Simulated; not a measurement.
## How strongly the parts of a frame of ionic liquid ethylammonium methanesulfonate on Au(111) from 450 K (112 atoms) bind

How much energy holds the two parts of a frame of ionic liquid ethylammonium methanesulfonate on Au(111) from 450 K (112 atoms) together and how much does it hang on the functional?

Main program and level: unnamed code; Kohn-Sham DFT, r2SCAN+D3(BJ), PAW (set soft_2), plane waves.

## Step 1: Set-up

The cell holds 112 atoms: 36 Au, 12 C, 4 N, 44 H, 4 S and 12 O. Cell: a = 8.655 Å, b = 9.994 Å, c = 16.069 Å, α = 90.0°, β = 90.0°, γ = 90.0°. It derives from Au (Au(111), 3 layers of 3 x 4 atoms, a = 4.08 A). 4 ethylammonium, 4 methanesulfonate placed at random, at 1.24 g/cm³, on a fixed slab of Au(111), 3 layers of 3 x 4 atoms, a = 4.08 Å, filling the gap to the slab's periodic image; overlaps pushed apart, then 10 ps at 700 K with 12-6 metals of Heinz, Vaia, Farmer and Naik (J. Phys. Chem. C 112, 17281 (2008)); MMFF94 bonds, angles, torsions, charges and radii (Halgren, J. Comput. Chem. 17, 490 (1996)) in harmonic and 12-6 forms; charges of ions scaled by 0.8. Snapshot after 30 ps at 450 K and fixed volume. Regions: solid, 36 atoms (36 Au); liquid, 76 atoms (12 C, 4 N, 44 H, 4 S and 12 O).

Limits known from the start: The network of contacts between molecules at the start is that of the classical potential that made the cell, and needn't be the one that DFT or experiment would give. The levels lack spin–orbit coupling, which is large for the heavy elements here. The liquid is relaxed first, so the results are those of a frozen frame at zero temperature.

## Step 2: Single point at the start

A single point comes first, to see the forces before anything moves.

Contents of input.yaml:

```yaml
crystal:
  lattice:
    - [8.65499, 0.0, 0.0]
    - [0.0, 9.99392, 0.0]
    - [0.0, 0.0, 16.06857]
  atoms:
    - { symbol: Au, position: [0.16667, 0.08333, 0.0] }
    - { symbol: Au, position: [0.5, 0.08333, 0.0] }
    - { symbol: Au, position: [0.83333, 0.08333, 0.0] }
    - { symbol: Au, position: [0.0, 0.33333, 0.0] }
    - { symbol: Au, position: [0.33333, 0.33333, 0.0] }
    - { symbol: Au, position: [0.66667, 0.33333, 0.0] }
    - { symbol: Au, position: [0.16667, 0.58334, 0.0] }
    - { symbol: Au, position: [0.5, 0.58334, 0.0] }
    - { symbol: Au, position: [0.83333, 0.58334, 0.0] }
    - { symbol: Au, position: [0.0, 0.83334, 0.0] }
    - { symbol: Au, position: [0.33333, 0.83334, 0.0] }
    - { symbol: Au, position: [0.66667, 0.83334, 0.0] }
    - { symbol: Au, position: [0.0, 0.16667, 0.1466] }
    - { symbol: Au, position: [0.33333, 0.16667, 0.1466] }
    - { symbol: Au, position: [0.66667, 0.16667, 0.1466] }
    - { symbol: Au, position: [0.16667, 0.41666, 0.1466] }
    - { symbol: Au, position: [0.5, 0.41666, 0.1466] }
    - { symbol: Au, position: [0.83333, 0.41666, 0.1466] }
    - { symbol: Au, position: [0.0, 0.66666, 0.1466] }
    - { symbol: Au, position: [0.33333, 0.66666, 0.1466] }
    - { symbol: Au, position: [0.66667, 0.66666, 0.1466] }
    - { symbol: Au, position: [0.16667, 0.91667, 0.1466] }
    - { symbol: Au, position: [0.5, 0.91667, 0.1466] }
    - { symbol: Au, position: [0.83333, 0.91667, 0.1466] }
    - { symbol: Au, position: [0.0, 0.0, 0.29319] }
    - { symbol: Au, position: [0.33333, 0.0, 0.29319] }
    - { symbol: Au, position: [0.66667, 0.0, 0.29319] }
    - { symbol: Au, position: [0.16667, 0.25, 0.29319] }
    - { symbol: Au, position: [0.5, 0.25, 0.29319] }
    - { symbol: Au, position: [0.83333, 0.25, 0.29319] }
    - { symbol: Au, position: [0.0, 0.5, 0.29319] }
    - { symbol: Au, position: [0.33333, 0.5, 0.29319] }
    - { symbol: Au, position: [0.66667, 0.5, 0.29319] }
    - { symbol: Au, position: [0.16667, 0.75, 0.29319] }
    - { symbol: Au, position: [0.5, 0.75, 0.29319] }
    - { symbol: Au, position: [0.83333, 0.75, 0.29319] }
    - { symbol: C, position: [0.90468, 0.97673, 0.79566] }
    - { symbol: C, position: [0.06493, 0.9509, 0.75801] }
    - { symbol: "N", position: [0.03473, 0.93346, 0.66953] }
    - { symbol: H, position: [0.8752, 0.07671, 0.76813] }
    - { symbol: H, position: [0.9141, 0.97364, 0.85876] }
    - { symbol: H, position: [0.81939, 0.90446, 0.76615] }
    - { symbol: H, position: [0.13675, 0.04156, 0.76189] }
    - { symbol: H, position: [0.11589, 0.86547, 0.79029] }
    - { symbol: H, position: [0.98032, 0.01002, 0.63802] }
    - { symbol: H, position: [0.13141, 0.90996, 0.63919] }
    - { symbol: H, position: [0.95399, 0.86008, 0.65786] }
    - { symbol: C, position: [0.77715, 0.53195, 0.81102] }
    - { symbol: C, position: [0.80447, 0.40664, 0.75903] }
    - { symbol: "N", position: [0.90377, 0.44526, 0.68972] }
    - { symbol: H, position: [0.88186, 0.5592, 0.84011] }
    - { symbol: H, position: [0.68205, 0.50852, 0.84974] }
    - { symbol: H, position: [0.74809, 0.61687, 0.76895] }
    - { symbol: H, position: [0.86884, 0.32302, 0.78923] }
    - { symbol: H, position: [0.69672, 0.37994, 0.72677] }
    - { symbol: H, position: [0.00874, 0.48227, 0.70878] }
    - { symbol: H, position: [0.91566, 0.38336, 0.64063] }
    - { symbol: H, position: [0.85717, 0.52733, 0.6602] }
    - { symbol: C, position: [0.17099, 0.50719, 0.48744] }
    - { symbol: C, position: [0.346, 0.51466, 0.49949] }
    - { symbol: "N", position: [0.40476, 0.43893, 0.57214] }
    - { symbol: H, position: [0.14843, 0.59739, 0.45644] }
    - { symbol: H, position: [0.10888, 0.49822, 0.55157] }
    - { symbol: H, position: [0.13897, 0.41868, 0.45032] }
    - { symbol: H, position: [0.4039, 0.46751, 0.45128] }
    - { symbol: H, position: [0.39437, 0.61574, 0.51649] }
    - { symbol: H, position: [0.30326, 0.41375, 0.60749] }
    - { symbol: H, position: [0.48095, 0.36122, 0.55623] }
    - { symbol: H, position: [0.4572, 0.50387, 0.61212] }
    - { symbol: C, position: [0.49677, 0.86306, 0.80165] }
    - { symbol: C, position: [0.48411, 0.01101, 0.79006] }
    - { symbol: "N", position: [0.52322, 0.03356, 0.70335] }
    - { symbol: H, position: [0.62386, 0.8338, 0.80169] }
    - { symbol: H, position: [0.43194, 0.80172, 0.75822] }
    - { symbol: H, position: [0.47428, 0.8516, 0.86944] }
    - { symbol: H, position: [0.35616, 0.04542, 0.79806] }
    - { symbol: H, position: [0.56634, 0.07673, 0.81458] }
    - { symbol: H, position: [0.60795, 0.98233, 0.68038] }
    [... 28 atom lines left out ...]
    - { symbol: O, position: [0.74877, 0.85302, 0.61493] }
    - { symbol: O, position: [0.93664, 0.67446, 0.63301] }
    - { symbol: O, position: [0.66603, 0.63532, 0.60661] }
    - { symbol: H, position: [0.9381, 0.76341, 0.46587] }
    - { symbol: H, position: [0.82708, 0.61611, 0.45724] }
    - { symbol: H, position: [0.74017, 0.78418, 0.45495] }
kpoints:
  mp_grid: { grid: [2, 2, 1] }
hamiltonian:
  xc: r2scan
  dispersion: d3bj
scf:
  occupations: { method: fermi_dirac, width: 0.025 }
output:
  forces: true
```

Run with:

```bash
$ dft run input.yaml --threads 4 --pin off --max-ram 15872MiB --backend cpu --events-out ev --progress --plain --runs-dir out
```

Numbers of over 12 decimals in the logs are rounded to 6 here.

Output:

```text
Warning: the engine holds no damping parameters fitted to this dispersion correction and functional, so the run takes those fitted to r2scan beside the three-body term, which d3bj leaves out (hamiltonian.dispersion, under Limitations)
[...]
Pseudopotentials: kind: paw
Pseudopotential: Au, paw, valence charge 19, recommended cutoff 500 eV (meta_gga), Au.paw
Pseudopotential: C, paw, valence charge 4, recommended cutoff 500 eV (meta_gga), C.paw
Pseudopotential: N, paw, valence charge 5, recommended cutoff 500 eV (meta_gga), N.paw
Pseudopotential: H, paw, valence charge 1, recommended cutoff 500 eV (meta_gga), H.paw
Pseudopotential: S, paw, valence charge 6, recommended cutoff 500 eV (meta_gga), S.paw
Pseudopotential: O, paw, valence charge 6, recommended cutoff 500 eV (meta_gga), O.paw
[... 6 lines on functional and potentials left out ...]
Crystal: 112 atoms, lattice volume = 1389.888 Å³
Basis set: ecut = 500 eV, 35309 PW (Γ), exchange–correlation on 256×300×480 points (64 copies of the dense FFT grid, shifted against one another)
Bands: 558, of which v1, the nominal top of the filled ones, is band 446 counted from 1 (445 counted from 0)
Symmetry: 1 space group operations
Space group: P1 (ITA 1), of the structure as read, at distance tolerance 1.1e-4 Å
k-points: 4
[... 18 lines on functional and potentials left out ...]
Initial density: superposition of atomic densities (neutral atoms: chi_scale 0, normalization atom), corrected by the library's trained network
Initial wavefunctions: pseudopotential atomic-orbital guess
[...]
SCF iter   1: F=—  HF=-489598.643018 eV  |F-HF|=—  |Δ(HF+E_count)|=         —  Δρ=1.16e-2  dr2=3.05e0  dr2_τ=6.14e0  ethr=1.77e-3  ⟨swp⟩=5.2  Hψ=8764  notcnv=0  defer=288
preconditioner: auto → LDOS  [metal: Δε(μ)=0.040 eV  Ē_g=12.160 eV  σ=0.025 eV  W_gap=0.33  n_scr=382 (ndim 8)  ℏωp=24.5 eV  f_vac=0.182  D(μ)=35.27/eV (n_scr^D=232)  β→1.0]
[...]
SCF iter  14: F=—  HF=-489597.152644 eV  |F-HF|=—  |Δ(HF+E_count)|=   2.44e-9  Δρ=2.03e-6  dr2=1.44e-7  dr2_τ=4.66e-9  ethr=6.01e-11  ⟨swp⟩=2.0  Hψ=3023  notcnv=0  defer=407
SCF iter  15: F=-489597.152644 eV  HF=-489597.152644 eV  |F-HF|=3.85e-8  |Δ(HF+E_count)|=   4.66e-9  Δρ=1.31e-6  dr2=4.89e-8  dr2_τ=2.25e-9  ethr=1.12e-11  ⟨swp⟩=4.0  Hψ=6032  notcnv=0
SCF 1 converged in 15 iterations: F = -489597.152644 eV  dr2 = 4.89e-8
[...]
SCF converged after 15 iterations
Free energy (F): -489597.152644 eV
Harris-Foulkes:  -489597.152644 eV  (|F-HF|=3.85e-8)
Internal energy: -489597.097562 eV  (E = F + TS)
E sigma→0 (E₀):  -489597.125103 eV
Entropy (-TS):   -0.055082 eV (-0.492 meV/atom)
Fermi energy:    9.614231 eV
--- Per-component energies (eV) ---
[...]
Σ components = -489597.152644   (vs F -489597.152644, Δ=0.00e0)
--- Forces (eV/Å), atoms counted from 1 ---
  atom   1  Au     0.02297344    -0.08186018    -0.23164572
  atom   2  Au     0.00825500     0.06720374    -0.17466944
  atom   3  Au    -0.04192132     0.11094582    -0.13214180
  atom   4  Au    -0.05299392    -0.02109987    -0.19052354
[...]
atom 112  H     -0.00292260    -0.76153980     0.22115073
  max |Σ_I F_I| component: 3.66e-4 eV/Å
```

Elapsed: 3.9 min, on 4 threads of Arm Neoverse V1, shared host; peak memory 11 GiB.

The program notes that it cut back its work space to fit the memory limit. Further notices: dispersion damping borrowed.

The r.m.s. force at the start is 0.94 eV/Å.

## Step 3: Relaxation

The atoms are relaxed in the fixed cell, aiming at the force tolerance of the input.

Contents of input.yaml:

```yaml
crystal:
  lattice:
    - [8.65499, 0.0, 0.0]
    - [0.0, 9.99392, 0.0]
    - [0.0, 0.0, 16.06857]
  atoms:
    [... the 112 atom lines of step 2 ...]
kpoints:
  mp_grid: { grid: [2, 2, 1] }
hamiltonian:
  xc: r2scan
  dispersion: d3bj
scf:
  occupations: { method: fermi_dirac, width: 0.025 }
output:
  forces: true
relax:
  f_tol: 0.15
  max_steps: 60
```

Output:

```text
[...]
Crystal: 112 atoms, lattice volume = 1389.888 Å³
Basis set: ecut = 500 eV, 35309 PW (Γ), exchange–correlation on 256×300×480 points (64 copies of the dense FFT grid, shifted against one another)
Bands: 558, of which v1, the nominal top of the filled ones, is band 446 counted from 1 (445 counted from 0)
Symmetry: 1 space group operations
[...]
k-points: 4
[...]
SCF iter   1: F=—  HF=-489598.643024 eV  |F-HF|=—  |Δ(HF+E_count)|=         —  Δρ=1.16e-2  dr2=3.05e0  dr2_τ=6.14e0  ethr=1.77e-3  ⟨swp⟩=5.2  Hψ=8764  notcnv=0  defer=288
[...]
SCF iter   8: F=—  HF=-489597.152613 eV  |F-HF|=—  |Δ(HF+E_count)|=   1.53e-4  Δρ=1.38e-4  dr2=3.69e-4  dr2_τ=2.30e-5  ethr=1.73e-7  ⟨swp⟩=2.0  Hψ=3011  notcnv=0  defer=407
SCF iter   9: F=-489597.152602 eV  HF=-489597.152625 eV  |F-HF|=2.32e-5  |Δ(HF+E_count)|=   1.13e-5  Δρ=6.17e-5  dr2=6.80e-5  dr2_τ=3.75e-6  ethr=1.12e-8  ⟨swp⟩=3.0  Hψ=6623  notcnv=0
SCF 1 converged in 9 iterations: F = -489597.152602 eV  dr2 = 6.80e-5
[...]
relax step   1: F+E_penalty+E_count = -489597.15260153 eV  Δ(F+E_penalty+E_count) = +0.000e0 eV  max|allowed force component| = 4.595e0 eV/Å  Δτ_max = 0.0000 Å  (9 SCF iters, dr2 threshold 1.00e-4 eV, accepted)
[...]
relax step   2: F+E_penalty+E_count = -489600.74668751 eV  Δ(F+E_penalty+E_count) = -3.594e0 eV  max|allowed force component| = 1.840e0 eV/Å  Δτ_max = 0.1946 Å  (9 SCF iters, dr2 threshold 1.00e-4 eV, accepted)
[...]
relax step   3: F+E_penalty+E_count = -489602.06974447 eV  Δ(F+E_penalty+E_count) = -1.323e0 eV  max|allowed force component| = 8.064e-1 eV/Å  Δτ_max = 0.1963 Å  (9 SCF iters, dr2 threshold 1.00e-4 eV, accepted)
relax step   4: F+E_penalty+E_count = -489602.60989903 eV  Δ(F+E_penalty+E_count) = -5.402e-1 eV  max|allowed force component| = 3.816e-1 eV/Å  Δτ_max = 0.1914 Å  (9 SCF iters, dr2 threshold 1.00e-4 eV, accepted)
relax step   5: F+E_penalty+E_count = -489602.95147158 eV  Δ(F+E_penalty+E_count) = -3.416e-1 eV  max|allowed force component| = 4.281e-1 eV/Å  Δτ_max = 0.1928 Å  (10 SCF iters, dr2 threshold 2.80e-5 eV, accepted)
relax step   6: F+E_penalty+E_count = -489603.17527354 eV  Δ(F+E_penalty+E_count) = -2.238e-1 eV  max|allowed force component| = 2.031e-1 eV/Å  Δτ_max = 0.2000 Å  (9 SCF iters, dr2 threshold 4.10e-5 eV, accepted)
relax step   7: F+E_penalty+E_count = -489603.28948037 eV  Δ(F+E_penalty+E_count) = -1.142e-1 eV  max|allowed force component| = 3.331e-1 eV/Å  Δτ_max = 0.1962 Å  (13 SCF iters, accepted)
relax step   8: F+E_penalty+E_count = -489603.36725639 eV  Δ(F+E_penalty+E_count) = -7.778e-2 eV  max|allowed force component| = 3.611e-1 eV/Å  Δτ_max = 0.1966 Å  (8 SCF iters, dr2 threshold 2.50e-5 eV, accepted)
relax step   9: F+E_penalty+E_count = -489603.42489012 eV  Δ(F+E_penalty+E_count) = -5.763e-2 eV  max|allowed force component| = 3.197e-1 eV/Å  Δτ_max = 0.1950 Å  (8 SCF iters, dr2 threshold 1.00e-4 eV, accepted)
relax step  10: F+E_penalty+E_count = -489603.47577386 eV  Δ(F+E_penalty+E_count) = -5.088e-2 eV  max|allowed force component| = 2.902e-1 eV/Å  Δτ_max = 0.1990 Å  (8 SCF iters, dr2 threshold 8.01e-5 eV, accepted)
relax step  11: F+E_penalty+E_count = -489603.52276009 eV  Δ(F+E_penalty+E_count) = -4.699e-2 eV  max|allowed force component| = 2.394e-1 eV/Å  Δτ_max = 0.1950 Å  (8 SCF iters, dr2 threshold 6.60e-5 eV, accepted)
relax step  12: F+E_penalty+E_count = -489603.56376632 eV  Δ(F+E_penalty+E_count) = -4.101e-2 eV  max|allowed force component| = 2.753e-1 eV/Å  Δτ_max = 0.1954 Å  (9 SCF iters, dr2 threshold 3.90e-5 eV, accepted)
relax step  13: F+E_penalty+E_count = -489603.59193725 eV  Δ(F+E_penalty+E_count) = -2.817e-2 eV  max|allowed force component| = 3.958e-1 eV/Å  Δτ_max = 0.1907 Å  (8 SCF iters, dr2 threshold 5.16e-5 eV, accepted)
relax step  14: F+E_penalty+E_count = -489603.61576318 eV  Δ(F+E_penalty+E_count) = -2.383e-2 eV  max|allowed force component| = 5.218e-1 eV/Å  Δτ_max = 0.1950 Å  (8 SCF iters, dr2 threshold 1.00e-4 eV, accepted)
relax step  15: F+E_penalty+E_count = -489603.64675134 eV  Δ(F+E_penalty+E_count) = -3.099e-2 eV  max|allowed force component| = 4.855e-1 eV/Å  Δτ_max = 0.1325 Å  (8 SCF iters, dr2 threshold 1.00e-4 eV, accepted)
relax step  16: F+E_penalty+E_count = -489603.68918530 eV  Δ(F+E_penalty+E_count) = -4.243e-2 eV  max|allowed force component| = 2.453e-1 eV/Å  Δτ_max = 0.2000 Å  (8 SCF iters, dr2 threshold 1.00e-4 eV, accepted)
relax step  17: F+E_penalty+E_count = -489603.72229522 eV  Δ(F+E_penalty+E_count) = -3.311e-2 eV  max|allowed force component| = 2.140e-1 eV/Å  Δτ_max = 0.2000 Å  (14 SCF iters, accepted)
relax step  18: F+E_penalty+E_count = -489603.76046565 eV  Δ(F+E_penalty+E_count) = -3.817e-2 eV  max|allowed force component| = 1.547e-1 eV/Å  Δτ_max = 0.1625 Å  (13 SCF iters, accepted)
relax step  19: F+E_penalty+E_count = -489603.78991608 eV  Δ(F+E_penalty+E_count) = -2.945e-2 eV  max|allowed force component| = 1.751e-1 eV/Å  Δτ_max = 0.1970 Å  (12 SCF iters, accepted)
relax step  20: F+E_penalty+E_count = -489603.79974387 eV  Δ(F+E_penalty+E_count) = -9.828e-3 eV  max|allowed force component| = 1.626e-1 eV/Å  Δτ_max = 0.0853 Å  (12 SCF iters, accepted)
relax step  21: F+E_penalty+E_count = -489603.80710726 eV  Δ(F+E_penalty+E_count) = -7.363e-3 eV  max|allowed force component| = 1.042e-1 eV/Å  Δτ_max = 0.0928 Å  (7 SCF iters, dr2 threshold 2.28e-5 eV, accepted)
[...]
relax step  22: F+E_penalty+E_count = -489603.80712314 eV  Δ(F+E_penalty+E_count) = -1.588e-5 eV  max|allowed force component| = 1.044e-1 eV/Å  Δτ_max = 0.0000 Å  (6 SCF iters, accepted)
[...]
SCF iter   3: F=-489603.807123 eV  HF=-489603.807123 eV  |F-HF|=6.17e-9  |Δ(HF+E_count)|=   2.56e-8  Δρ=4.90e-7  dr2=8.14e-9  dr2_τ=1.84e-10  ethr=5.22e-12  ⟨swp⟩=2.0  Hψ=6890  notcnv=0
SCF 23 converged in 3 iterations: F = -489603.807123 eV  dr2 = 8.14e-9
SCF converged after 3 iterations
Free energy (F): -489603.807123 eV
[...]
Internal energy: -489603.753258 eV  (E = F + TS)
E sigma→0 (E₀):  -489603.780190 eV
Entropy (-TS):   -0.053866 eV (-0.481 meV/atom)
Fermi energy:    9.598150 eV
[...]
Σ components = -489603.807123   (vs F -489603.807123, Δ=0.00e0)
--- Forces (eV/Å), atoms counted from 1 ---
  atom   1  Au    -0.00106599     0.00091198     0.00399667
  atom   2  Au     0.00015826     0.00071968     0.00449975
  atom   3  Au     0.00452395    -0.00186399     0.00287309
  atom   4  Au    -0.00050091    -0.00014980    -0.00163584
[...]
atom 112  H      0.00300547    -0.00249903     0.00200338
  max |Σ_I F_I| component: 9.83e-5 eV/Å
--- Relaxed structure (22 steps of the walk, 22 accepted, 0 SCFs on fresh bases) ---
  F+E_penalty+E_count = -489603.80712314 eV   max|allowed force component| = 1.044e-1 eV/Å
  atoms:
    - { symbol: Au, position: [0.172602, 0.079443, -0.00566524] }
    - { symbol: Au, position: [0.506080, 0.079826, -0.00478993] }
    - { symbol: Au, position: [0.839217, 0.081970, -0.000647478] }
    - { symbol: Au, position: [0.00555013, 0.329649, -0.00158803] }
[...]
- { symbol: H, position: [0.702542, 0.728335, 0.472743] }
```

Run time: 61 min. Hardware: 4 threads; peak memory 11 GiB; 4 h of CPU time.

The relaxation converged after 22 steps, 6.65 eV below its start, with a largest force component of 0.10 eV/Å.

(Continued in part 2 of 3.)

[Logs are printed without paths, hosts, clocks, repeated set-up lines and the standing remarks that a program may print on its own settings, such as how far it seeks lower states.]

[Hosts, paths, dates, database ids (printed as entryN), source tags and the programs' standing remarks are cut or masked in the printed files.]

[The MMFF94 radii named for the starting cell were scaled by 0.96; in molecules described by MMFF94, hydrogen bound to N, O or S took a small fixed 12-6 site in their place.]
